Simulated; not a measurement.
**V_C (0) in a 54-atom cell of SiC (F-43m)**

Wanted: the geometry of V_C at charge 0 in SiC (F-43m), and the states that it brings. We take a cell of 54 host atoms with 1 C taken out.

Calculated with an electronic-structure code; plane-wave PAW DFT, r2SCAN and PBEsol; relaxation and single points of a defect supercell.

## 1. Starting point

The cell holds 53 atoms: 27 Si and 26 C. Cell: a = 9.242 Å, b = 9.242 Å, c = 9.242 Å, α = 60.0°, β = 60.0°, γ = 60.0°. It derives from SiC (space group F-43m). Nearest the centre at fractional (0.417, 0.417, 0.417): Si28 at 1.89 Å, Si32 at 1.89 Å, Si44 at 1.89 Å, Si27 at 1.89 Å, C33 at 3.08 Å, C45 at 3.08 Å, C29 at 3.08 Å, C16 at 3.08 Å.

Screening for the image-charge correction: ε∞ = 7.01, ε0 = 10.34, computed on the host (DFPT, PBEsol, on the LDA cell), and a cell off the functional's own equilibrium shifts the ionic part.

The cell's shortest repeat is 9.2 Å.

Spin is on, and the cell's moment is fixed at 2 μB.

## 2. Geometry, r2SCAN

Random displacements of about 0.05 Å break the site symmetry at the start, so that the relaxation can reach a distorted minimum if there is one. Forces are taken on a 2×2×2 shifted mesh. The moment is locked at 2 μB to get this spin state; other moments, where tried, are runs of their own.

q0_M2.relax/input.yaml reads:

```yaml
crystal:
  lattice:
    - [0.0, 6.53484224, 6.53484224]
    - [6.53484224, 0.0, 6.53484224]
    - [6.53484224, 6.53484224, 0.0]
  atoms:
    - { symbol: Si, position: [0.0, 0.0, 0.0] }
    - { symbol: C, position: [0.08333333, 0.08333333, 0.08333333] }
    - { symbol: Si, position: [0.0, 0.0, 0.33333333] }
    - { symbol: C, position: [0.08333333, 0.08333333, 0.41666667] }
    - { symbol: Si, position: [0.0, 0.0, 0.66666667] }
    - { symbol: C, position: [0.08333333, 0.08333333, 0.75] }
    - { symbol: Si, position: [0.0, 0.33333333, 0.0] }
    - { symbol: C, position: [0.08333333, 0.41666667, 0.08333333] }
    - { symbol: Si, position: [0.0, 0.33333333, 0.33333333] }
    - { symbol: C, position: [0.08333333, 0.41666667, 0.41666667] }
    - { symbol: Si, position: [0.0, 0.33333333, 0.66666667] }
    - { symbol: C, position: [0.08333333, 0.41666667, 0.75] }
    - { symbol: Si, position: [0.0, 0.66666667, 0.0] }
    - { symbol: C, position: [0.08333333, 0.75, 0.08333333] }
    - { symbol: Si, position: [0.0, 0.66666667, 0.33333333] }
    - { symbol: C, position: [0.08333333, 0.75, 0.41666667] }
    - { symbol: Si, position: [0.0, 0.66666667, 0.66666667] }
    - { symbol: C, position: [0.08333333, 0.75, 0.75] }
    - { symbol: Si, position: [0.33333333, 0.0, 0.0] }
    - { symbol: C, position: [0.41666667, 0.08333333, 0.08333333] }
    - { symbol: Si, position: [0.33333333, 0.0, 0.33333333] }
    - { symbol: C, position: [0.41666667, 0.08333333, 0.41666667] }
    - { symbol: Si, position: [0.33333333, 0.0, 0.66666667] }
    - { symbol: C, position: [0.41666667, 0.08333333, 0.75] }
    - { symbol: Si, position: [0.33333333, 0.33333333, 0.0] }
    - { symbol: C, position: [0.41666667, 0.41666667, 0.08333333] }
    - { symbol: Si, position: [0.33333333, 0.33333333, 0.33333333] }
    - { symbol: Si, position: [0.33333333, 0.33333333, 0.66666667] }
    - { symbol: C, position: [0.41666667, 0.41666667, 0.75] }
    - { symbol: Si, position: [0.33333333, 0.66666667, 0.0] }
    - { symbol: C, position: [0.41666667, 0.75, 0.08333333] }
    - { symbol: Si, position: [0.33333333, 0.66666667, 0.33333333] }
    - { symbol: C, position: [0.41666667, 0.75, 0.41666667] }
    - { symbol: Si, position: [0.33333333, 0.66666667, 0.66666667] }
    - { symbol: C, position: [0.41666667, 0.75, 0.75] }
    - { symbol: Si, position: [0.66666667, 0.0, 0.0] }
    - { symbol: C, position: [0.75, 0.08333333, 0.08333333] }
    - { symbol: Si, position: [0.66666667, 0.0, 0.33333333] }
    - { symbol: C, position: [0.75, 0.08333333, 0.41666667] }
    - { symbol: Si, position: [0.66666667, 0.0, 0.66666667] }
    - { symbol: C, position: [0.75, 0.08333333, 0.75] }
    - { symbol: Si, position: [0.66666667, 0.33333333, 0.0] }
    - { symbol: C, position: [0.75, 0.41666667, 0.08333333] }
    - { symbol: Si, position: [0.66666667, 0.33333333, 0.33333333] }
    - { symbol: C, position: [0.75, 0.41666667, 0.41666667] }
    - { symbol: Si, position: [0.66666667, 0.33333333, 0.66666667] }
    - { symbol: C, position: [0.75, 0.41666667, 0.75] }
    - { symbol: Si, position: [0.66666667, 0.66666667, 0.0] }
    - { symbol: C, position: [0.75, 0.75, 0.08333333] }
    - { symbol: Si, position: [0.66666667, 0.66666667, 0.33333333] }
    - { symbol: C, position: [0.75, 0.75, 0.41666667] }
    - { symbol: Si, position: [0.66666667, 0.66666667, 0.66666667] }
    - { symbol: C, position: [0.75, 0.75, 0.75] }
  host:
    repeats: [3, 3, 3]
    atoms:
      - { symbol: Si, position: [0.0, 0.0, 0.0] }
      - { symbol: C, position: [0.25, 0.25, 0.25] }
basis:
  ecutwfc: 500
  xc_grid: 2
hamiltonian:
  xc: r2scan
kpoints:
  mp_grid: { grid: [2, 2, 2], shift: [0.5, 0.5, 0.5] }
magnetization:
  spin_polarized: true
  initial_magnetization: 2
  spin_locking: { lock_magnetization: hard }
scf:
  occupations: { method: fixed }
  max_iter: 100
output:
  forces: true
  charged_corrections:
    epsilon: 7.01
    static_epsilon: 10.34
    defect_position: [0.416667, 0.416667, 0.416667]
relax:
  f_tol: 0.02
  max_steps: 80
  random_displacement: { amplitude: 0.05, seed: 214 }
checkpoint:
  write: "../q0_M2.relax.run"
  compress: false
  write_wavefunctions: true
  write_every: 100000
```

Run with:

```bash
dft run input.yaml --threads 4 --pin off --max-ram 7536MiB --backend cpu --events-out ev --progress --plain --runs-dir out
```

Numbers of over 12 decimals in the logs are rounded to 6 here.

Log:

```text
[... repeated set-up lines and file paths are left out, and long positions are rounded to six places ...]
Warning: This run holds its total moment fixed (magnetization.spin_locking.lock_magnetization: hard) and mixes its density by anderson or broyden (scf.mixing.algorithm, typed or taken by auto). [...]
Engine: dft, aarch64-unknown-linux-gnu
Pseudopotentials: kind: paw
Pseudopotential: Si, paw, valence charge 4, recommended cutoff 500 eV (meta_gga), Si.paw
Pseudopotential: C, paw, valence charge 4, recommended cutoff 500 eV (meta_gga), C.paw
Functional definition: r2SCAN
  parameter k0 = 0.174
  parameter k1 = 0.065
  parameter a1 = 4.9479
  exchange = r2scan_x(k0 = k0, k1 = k1, a1 = a1)
  correlation = r2scan_c
Crystal: 53 atoms, lattice volume = 558.130 Å³
Basis set: ecut = 500 eV, 14163 PW (Γ), exchange–correlation on 144×144×144 points (8 copies of the dense FFT grid, shifted against one another)
Bands: 160, of which v1, the nominal top of the filled ones, is band 106 counted from 1 (105 counted from 0)
Symmetry: 1 space group operations
k-points: 4 of 8 (time reversal used)
Non-local potential: Si, projectors of the file, l = 0: 2, l = 1: 2, l = 2: 2
Non-local potential: C, projectors of the file, l = 0: 2, l = 1: 2, l = 2: 1
PAW form: soft (Blöchl's): semilocal exchange-correlation on the pseudo side does not see the compensation charge
PAW frozen core: Si, regenerated for the run's functional (the file was generated under x = pbe(κ = 0.804, μ = 0.219515), c = pbe(β = 0.066725))
PAW frozen core: C, regenerated for the run's functional (the file was generated under x = pbe(κ = 0.804, μ = 0.219515), c = pbe(β = 0.066725))
PAW one-centre angular grid: Si, 302 points (default); XC on 160 Gauss nodes
PAW one-centre angular grid: C, 302 points (default); XC on 239 of its mesh's 2573 points in the sphere
Initial density: superposition of atomic densities (chi_scale 0.1, normalization cell)
Starting moments: Σ|m| = 2 μB on 53 of 53 sites
Initial wavefunctions: pseudopotential atomic-orbital guess
Functional: x = r2scan, c = r2scan; τ floored in thin density (d = 2e-4 eV/Å³)
SCF iter   1: F=—  HF=-23842.721964 eV  |F-HF|=—  |Δ(HF+E_count)|=         —  Δρ=7.29e-2 (↑7.06e-2 ↓7.29e-2)  dr2=1.47e2  dr2_τ=3.87e0  dr2_m=3.63e-2  M=2.000 μB ∫|m|=2.000 μB  β_m=1.20  ethr=3.10e-3  ⟨swp⟩=4.0  Hψ=4456  notcnv=0  defer=406
preconditioner: auto → Resta (q_TF=auto, 2.322 Å⁻¹)  ε∞=3.9  [insulator: Δε(μ)=0.024 eV  Ē_g=13.486 eV  n_scr=112 (ndim 8)  ℏωp=22.9 eV  f_vac=0.000  ε∞_Penn≈3.9]
spin=Collinear: Resta preconditioning applied to the charge; magnetization (m = ρ↑ − ρ↓) channel mixes plain (no charge-response kernel on spin).
SCF iter   2: F=—  HF=-23815.797157 eV  |F-HF|=—  |Δ(HF+E_count)|=    2.69e1  Δρ=4.13e-2 (↑4.13e-2 ↓4.13e-2)  dr2=4.70e1  dr2_τ=3.22e-1  dr2_m=7.13e-3  M=2.000 μB ∫|m|=2.039 μB  β_m=1.20  ethr=3.10e-3  ⟨swp⟩=3.0  Hψ=2250  notcnv=0  defer=413  κ⁻¹=1.0e0(r=1)
SCF iter   3: F=—  HF=-23806.934604 eV  |F-HF|=—  |Δ(HF+E_count)|=    8.86e0  Δρ=1.58e-2 (↑1.58e-2 ↓1.56e-2)  dr2=4.21e0  dr2_τ=1.60e-2  dr2_m=1.83e-3  M=2.000 μB ∫|m|=2.118 μB  β_m=1.20  ethr=3.10e-3  ⟨swp⟩=3.0  Hψ=2173  notcnv=0  defer=413  κ⁻¹=7.1e-2(r=2)
SCF iter   4: F=—  HF=-23807.263040 eV  |F-HF|=—  |Δ(HF+E_count)|=   3.28e-1  Δρ=1.05e-2 (↑1.04e-2 ↓1.05e-2)  dr2=1.53e0  dr2_τ=7.69e-3  dr2_m=1.82e-4  M=2.000 μB ∫|m|=2.120 μB  β_m=1.20  ethr=1.98e-3  ⟨swp⟩=3.0  Hψ=1878  notcnv=0  defer=414  κ⁻¹=4.0e-3(r=3)
SCF iter   5: F=—  HF=-23807.519311 eV  |F-HF|=—  |Δ(HF+E_count)|=   2.56e-1  Δρ=1.59e-3 (↑1.59e-3 ↓1.48e-3)  dr2=6.22e-2  dr2_τ=3.92e-4  dr2_m=1.07e-3  M=2.000 μB ∫|m|=2.089 μB  β_m=1.20  ethr=7.24e-4  ⟨swp⟩=3.4  Hψ=1579  notcnv=0  defer=415  κ⁻¹=9.4e-5(r=4)
SCF iter   6: F=—  HF=-23807.522229 eV  |F-HF|=—  |Δ(HF+E_count)|=   2.92e-3  Δρ=7.67e-4 (↑7.40e-4 ↓7.67e-4)  dr2=1.19e-2  dr2_τ=1.85e-4  dr2_m=2.68e-4  M=2.000 μB ∫|m|=2.088 μB  β_m=1.20  ethr=2.93e-5  ⟨swp⟩=3.1  Hψ=1887  notcnv=0  defer=416  κ⁻¹=4.3e-5(r=5)
SCF iter   7: F=—  HF=-23807.526220 eV  |F-HF|=—  |Δ(HF+E_count)|=   3.99e-3  Δρ=3.93e-4 (↑3.93e-4 ↓3.73e-4)  dr2=2.20e-3  dr2_τ=1.46e-5  dr2_m=9.54e-5  M=2.000 μB ∫|m|=2.090 μB  β_m=1.20  ethr=5.59e-6  ⟨swp⟩=2.9  Hψ=1554  notcnv=0  defer=416  κ⁻¹=1.8e-5(r=6)
SCF iter   8: F=—  HF=-23807.526908 eV  |F-HF|=—  |Δ(HF+E_count)|=   6.88e-4  Δρ=2.51e-4 (↑2.51e-4 ↓2.50e-4)  dr2=9.01e-4  dr2_τ=5.08e-6  dr2_m=4.61e-6  M=2.000 μB ∫|m|=2.091 μB  β_m=1.20  ethr=1.04e-6  ⟨swp⟩=2.8  Hψ=1884  notcnv=0  defer=416  κ⁻¹=3.6e-6(r=7)
SCF iter   9: F=—  HF=-23807.527136 eV  |F-HF|=—  |Δ(HF+E_count)|=   2.28e-4  Δρ=9.78e-5 (↑9.29e-5 ↓9.78e-5)  dr2=1.28e-4  dr2_τ=1.15e-6  dr2_m=2.72e-6  M=2.000 μB ∫|m|=2.091 μB  β_m=1.20  ethr=4.25e-7  ⟨swp⟩=2.0  Hψ=1607  notcnv=0  defer=416  κ⁻¹=9.3e-7(r=8)
SCF iter  10: F=—  HF=-23807.527200 eV  |F-HF|=—  |Δ(HF+E_count)|=   6.35e-5  Δρ=4.20e-5 (↑4.20e-5 ↓3.86e-5)  dr2=3.56e-5  dr2_τ=1.16e-7  dr2_m=1.27e-6  M=2.000 μB ∫|m|=2.090 μB  β_m=1.20  ethr=6.02e-8  ⟨swp⟩=2.0  Hψ=1625  notcnv=0  defer=416  κ⁻¹=4.7e-7(r=8)
SCF iter  11: F=—  HF=-23807.527212 eV  |F-HF|=—  |Δ(HF+E_count)|=   1.28e-5  Δρ=2.55e-5 (↑2.55e-5 ↓2.05e-5)  dr2=1.26e-5  dr2_τ=3.51e-8  dr2_m=3.99e-7  M=2.000 μB ∫|m|=2.090 μB  β_m=1.20  ethr=4.72e-9  ⟨swp⟩=4.2  Hψ=3649  notcnv=0  κ⁻¹=1.8e-6(r=8)
SCF iter  12: F=—  HF=-23807.527216 eV  |F-HF|=—  |Δ(HF+E_count)|=   3.58e-6  Δρ=1.49e-5 (↑1.49e-5 ↓1.32e-5)  dr2=4.94e-6  dr2_τ=1.06e-8  dr2_m=4.92e-8  M=2.000 μB ∫|m|=2.090 μB  β_m=1.20  ethr=4.72e-9  ⟨swp⟩=4.0  Hψ=3626  notcnv=0  κ⁻¹=9.9e-7(r=8)
SCF iter  13: F=-23807.527216 eV  HF=-23807.527216 eV  |F-HF|=4.08e-8  |Δ(HF+E_count)|=   3.34e-7  Δρ=5.30e-6 (↑4.58e-6 ↓5.30e-6)  dr2=4.00e-7  dr2_τ=2.43e-9  dr2_m=3.25e-8  M=2.000 μB ∫|m|=2.091 μB  ethr=2.33e-9  ⟨swp⟩=4.0  Hψ=2946  notcnv=0
SCF 1 converged in 13 iterations: F = -23807.527216 eV  dr2 = 4.00e-7
  greatest PAW one-centre occupation: 0.670 electrons in one spin orbital (limit 2), on the C atom at site 44 (counted from 0), in its partial waves of l = 0
relax step   1: F+E_penalty+E_count = -23807.52721643 eV  Δ(F+E_penalty+E_count) = +0.000e0 eV  max|allowed force component| = 1.824e0 eV/Å  Δτ_max = 0.0000 Å  (13 SCF iters, dr2 threshold 1.00e-5 eV, accepted)
[... the SCF cycles and remarks between the steps are left out from here to the last step ...]
relax step   2: F+E_penalty+E_count = -23808.75143267 eV  Δ(F+E_penalty+E_count) = -1.224e0 eV  max|allowed force component| = 1.001e0 eV/Å  Δτ_max = 0.0501 Å  (8 SCF iters, dr2 threshold 1.00e-4 eV, accepted)
relax step   3: F+E_penalty+E_count = -23809.20175544 eV  Δ(F+E_penalty+E_count) = -4.503e-1 eV  max|allowed force component| = 1.532e-1 eV/Å  Δτ_max = 0.0398 Å  (7 SCF iters, dr2 threshold 6.27e-5 eV, accepted)
relax step   4: F+E_penalty+E_count = -23809.20728626 eV  Δ(F+E_penalty+E_count) = -5.531e-3 eV  max|allowed force component| = 6.712e-2 eV/Å  Δτ_max = 0.0146 Å  (9 SCF iters, dr2 threshold 1.47e-6 eV, accepted)
relax step   5: F+E_penalty+E_count = -23809.20926157 eV  Δ(F+E_penalty+E_count) = -1.975e-3 eV  max|allowed force component| = 4.185e-2 eV/Å  Δτ_max = 0.0123 Å  (10 SCF iters, accepted)
relax step   6: F+E_penalty+E_count = -23809.21001164 eV  Δ(F+E_penalty+E_count) = -7.501e-4 eV  max|allowed force component| = 2.773e-2 eV/Å  Δτ_max = 0.0102 Å  (10 SCF iters, accepted)
SCF iter   1: F=—  HF=-23809.210394 eV  |F-HF|=—  |Δ(HF+E_count)|=         —  Δρ=1.31e-4 (↑1.31e-4 ↓1.06e-4)  dr2=2.69e-4  dr2_τ=4.81e-5  dr2_m=1.19e-5  M=2.000 μB ∫|m|=2.100 μB  β_m=1.20  ethr=1.36e-6  ⟨swp⟩=5.0  Hψ=2586  notcnv=0  defer=416
SCF iter   2: F=—  HF=-23809.210467 eV  |F-HF|=—  |Δ(HF+E_count)|=   7.26e-5  Δρ=9.53e-5 (↑9.53e-5 ↓7.79e-5)  dr2=1.56e-4  dr2_τ=2.31e-7  dr2_m=2.16e-6  M=2.000 μB ∫|m|=2.100 μB  β_m=1.20  ethr=1.27e-7  ⟨swp⟩=2.0  Hψ=1968  notcnv=0  defer=412  κ⁻¹=1.0e0(r=1)
SCF iter   3: F=—  HF=-23809.210475 eV  |F-HF|=—  |Δ(HF+E_count)|=   7.93e-6  Δρ=5.00e-5 (↑5.00e-5 ↓4.87e-5)  dr2=5.02e-5  dr2_τ=9.22e-8  dr2_m=8.84e-8  M=2.000 μB ∫|m|=2.100 μB  β_m=1.20  ethr=7.34e-8  ⟨swp⟩=2.0  Hψ=1611  notcnv=0  defer=374  κ⁻¹=2.6e-1(r=2)
SCF iter   4: F=—  HF=-23809.210217 eV  |F-HF|=—  |Δ(HF+E_count)|=   2.58e-4  Δρ=2.65e-5 (↑1.64e-5 ↓2.65e-5)  dr2=9.26e-6  dr2_τ=1.73e-8  dr2_m=3.05e-7  M=2.000 μB ∫|m|=2.100 μB  β_m=1.20  ethr=2.37e-8  ⟨swp⟩=2.0  Hψ=1546  notcnv=0  defer=374  κ⁻¹=2.6e-2(r=3)
SCF iter   5: F=—  HF=-23809.210225 eV  |F-HF|=—  |Δ(HF+E_count)|=   7.93e-6  Δρ=6.99e-6 (↑6.27e-6 ↓6.99e-6)  dr2=9.92e-7  dr2_τ=3.10e-9  dr2_m=3.24e-8  M=2.000 μB ∫|m|=2.100 μB  β_m=1.20  ethr=4.37e-9  ⟨swp⟩=3.0  Hψ=1861  notcnv=0  defer=374  κ⁻¹=2.3e-3(r=4)
SCF iter   6: F=—  HF=-23809.210225 eV  |F-HF|=—  |Δ(HF+E_count)|=   4.85e-7  Δρ=3.69e-6 (↑3.69e-6 ↓3.56e-6)  dr2=2.88e-7  dr2_τ=7.02e-10  dr2_m=6.43e-9  M=2.000 μB ∫|m|=2.100 μB  β_m=1.20  ethr=4.68e-10  ⟨swp⟩=2.5  Hψ=1658  notcnv=0  defer=374  κ⁻¹=1.3e-3(r=5)
SCF iter   7: F=—  HF=-23809.210225 eV  |F-HF|=—  |Δ(HF+E_count)|=   8.37e-8  Δρ=1.94e-6 (↑1.94e-6 ↓1.85e-6)  dr2=6.34e-8  dr2_τ=1.94e-10  dr2_m=2.04e-9  M=2.000 μB ∫|m|=2.100 μB  β_m=1.20  ethr=4.72e-11  ⟨swp⟩=4.0  Hψ=3647  notcnv=0  κ⁻¹=2.0e-4(r=6)
SCF iter   8: F=-23809.210225 eV  HF=-23809.210225 eV  |F-HF|=4.11e-9  |Δ(HF+E_count)|=   3.62e-8  Δρ=9.46e-7 (↑8.18e-7 ↓9.46e-7)  dr2=1.50e-8  dr2_τ=4.63e-11  dr2_m=2.42e-10  M=2.000 μB ∫|m|=2.100 μB  ethr=2.99e-11  ⟨swp⟩=4.0  Hψ=3364  notcnv=0
SCF 7 converged in 8 iterations: F = -23809.210225 eV  dr2 = 1.50e-8
relax step   7: F+E_penalty+E_count = -23809.21022547 eV  Δ(F+E_penalty+E_count) = -2.138e-4 eV  max|allowed force component| = 1.255e-2 eV/Å  Δτ_max = 0.0050 Å  (8 SCF iters, accepted)
NSCF: frozen V_eff on 4 k-points
the band table was solved once a step of the walk had ended and its energy, with any forces and stress, was formed, with the checks that follow a solve (7434 applications of the Hamiltonian). They found nothing against the state; [...]
iter 1 solved again at ethr=7.06e-12 eV; its pass at ethr=3.10e-3 eV (dr2=1.50e-8 eV) is discarded
SCF iter   1: F=—  HF=-23809.210225 eV  |F-HF|=—  |Δ(HF+E_count)|=         —  Δρ=9.46e-7 (↑8.19e-7 ↓9.46e-7)  dr2=1.50e-8  dr2_τ=4.64e-11  dr2_m=2.43e-10  M=2.000 μB ∫|m|=2.100 μB  β_m=1.20  ethr=7.06e-12  ⟨swp⟩=1.0  Hψ=3552  notcnv=0
SCF iter   2: F=-23809.210225 eV  HF=-23809.210225 eV  |F-HF|=3.28e-9  |Δ(HF+E_count)|=   4.73e-9  Δρ=6.69e-7 (↑6.05e-7 ↓6.69e-7)  dr2=7.22e-9  dr2_τ=2.17e-11  dr2_m=5.85e-11  M=2.000 μB ∫|m|=2.100 μB  ethr=7.06e-12  ⟨swp⟩=3.0  Hψ=2352  notcnv=0
SCF 8 converged in 2 iterations: F = -23809.210225 eV  dr2 = 7.22e-9
NSCF: frozen V_eff on 4 k-points
the band table was solved once a step of the walk had ended and its energy, with any forces and stress, was formed, with the checks that follow a solve (4663 applications of the Hamiltonian). They found nothing against the state; [...]
SCF converged after 2 iterations
Stability not checked: this state was not tested for a lower state beside it, because the mixer in use, unlike msr1, does not test its closes by its own steps (another_mixer; see scf.mixing.algorithm and scf.lower_state_search)
Magnetization: 2.0000 μB (107.0000 up, 105.0000 down)
Absolute magnetization: 2.1030 μB (∫|ρ↑−ρ↓|, with the PAW one-centre terms)
Spin contamination: 0.0157 ħ² per cell (⟨S²⟩ above its minimum at these occupations)
Per-site moments (μB) at R_I (Å): [(0.000673783, 0.778263), (0.000892619, 0.776147), (0.00865921, 0.776091), [... 50 left out ...]
Free energy (F): -23809.210225 eV
Harris-Foulkes:  -23809.210225 eV  (|F-HF|=3.28e-9)
Internal energy: -23809.210225 eV  (E = F + TS)
E sigma→0 (E₀):  -23809.210225 eV
Fermi energy:    11.355310 (↑ 11.410968, ↓ 8.997074) eV
--- Per-component energies (eV) ---
  E_band       = 654.491722
  E_kinetic    = 3570.512419
  E_local      = -2836.820943  (includes V_loc(G=0)·N_el)
  E_nonlocal   = 1333.922012
  E_hartree    = 904.674339
  E_xc         = -2683.606667
  E_vxc        = -3130.572370  (∫ρ·V_xc dr)
  E_paw        = -16645.951001  (= ΣΔE_a)
  E_vpaw       = -238.874335  (= ΣTr[D̂ρ^β])
  E_aug_tail   = 0.000216  (compensation charges beyond the density's cutoff)
  E_vtau       = 146.976184  (kinetic-family band-sum trace: ∫τ·v_τ [+ j·A + Jᵃ·Aᵃ] dr)
  E_ewald      = -7449.232794
  E_core_change = -2.707808  (= ΣΔE_core)
  E_smearing   = -0.000000  (= −TS)
  E_closure    = -0.000000  (closes the sum)
  Σ components = -23809.210225   (vs F -23809.210225, Δ=0.00e0)
--- Forces (eV/Å), atoms counted from 1 ---
  atom   1  Si     0.00010863    -0.00072642    -0.00175391
  atom   2  C     -0.00170363     0.00133288    -0.00079132
  [... 9 atoms left out ...]
  atom  12  C      0.00261136    -0.00411269    -0.00364936
  [... 13 atoms left out ...]
  atom  26  C     -0.00508612     0.00039262    -0.00029038
  atom  27  Si     0.00468981    -0.01066269     0.00315380
  atom  28  Si    -0.00180831     0.00672902     0.00963466
  atom  29  C      0.00551823     0.00331759    -0.00154863
  [... 1 atom left out ...]
  atom  31  C      0.00139589     0.00404158     0.00039763
  atom  32  Si     0.00032116    -0.01255324    -0.00087637
  atom  33  C     -0.00368482     0.00497020    -0.00241355
  [... 10 atoms left out ...]
  atom  44  Si     0.00511807     0.01254887    -0.00158369
  atom  45  C     -0.00415487    -0.00297199     0.00209744
  [... 8 atoms left out ...]
  max |Σ_I F_I| component: 1.65e-3 eV/Å
--- Band table (eV; the first three rows and the last of 8) ---
  k-point 0 ↑: bands = ["-6.7909", "-5.7064", "-5.0531", "-5.0518", [... 152 left out ...] "17.6842", "17.7584", "17.7859", "18.1937"]
  k-point 1 ↑: bands = ["-6.4265", "-6.0622", "-5.6919", "-5.3867", [... 152 left out ...] "17.7304", "17.7826", "17.8492", "17.9073"]
  [... further k-points left out ...]
--- Relaxed structure (7 steps of the walk, 7 accepted, 0 SCFs on fresh bases) ---
  F+E_penalty+E_count = -23809.21022547 eV   max|allowed force component| = 1.255e-2 eV/Å
  atoms:
    - { symbol: Si, position: [0.000153, -0.000424, -8.100968294827044e-5] }
    - { symbol: C, position: [0.083950, 0.082764, 0.083040] }
    [... 9 atoms left out ...]
    - { symbol: C, position: [0.082000, 0.418425, 0.748875] }
    [... 13 atoms left out ...]
    - { symbol: C, position: [0.417239, 0.416444, 0.081795] }
    - { symbol: Si, position: [0.333239, 0.331512, 0.332826] }
    - { symbol: Si, position: [0.331868, 0.341671, 0.661618] }
    - { symbol: C, position: [0.417322, 0.417960, 0.749565] }
    [... 1 atom left out ...]
    - { symbol: C, position: [0.417008, 0.745644, 0.087646] }
    - { symbol: Si, position: [0.332692, 0.661300, 0.342106] }
    - { symbol: C, position: [0.417454, 0.749591, 0.418364] }
    [... 10 atoms left out ...]
    - { symbol: Si, position: [0.669106, 0.332560, 0.332058] }
    - { symbol: C, position: [0.750691, 0.416586, 0.416854] }
    [... 8 atoms left out ...]
```

Run time: 7.4 min. Hardware: 4 threads of Arm Neoverse V1, shared host; peak memory 3.2 GiB.

[end of part 1 of 2]

[Logs are printed without paths, hosts, clocks, repeated set-up lines and the standing remarks that a program may print on its own settings, such as how far it seeks lower states.]

[Hosts, paths, dates, database ids (printed as entryN), source tags and the programs' standing remarks are cut or masked in the printed files.]

[A defect's name tells the site on which it was built; relaxed atoms can leave that site.]

[For some hosts the program warned that the k-mesh of the response run may be too coarse for force constants and the static dielectric constant; such warnings are not shown here.]
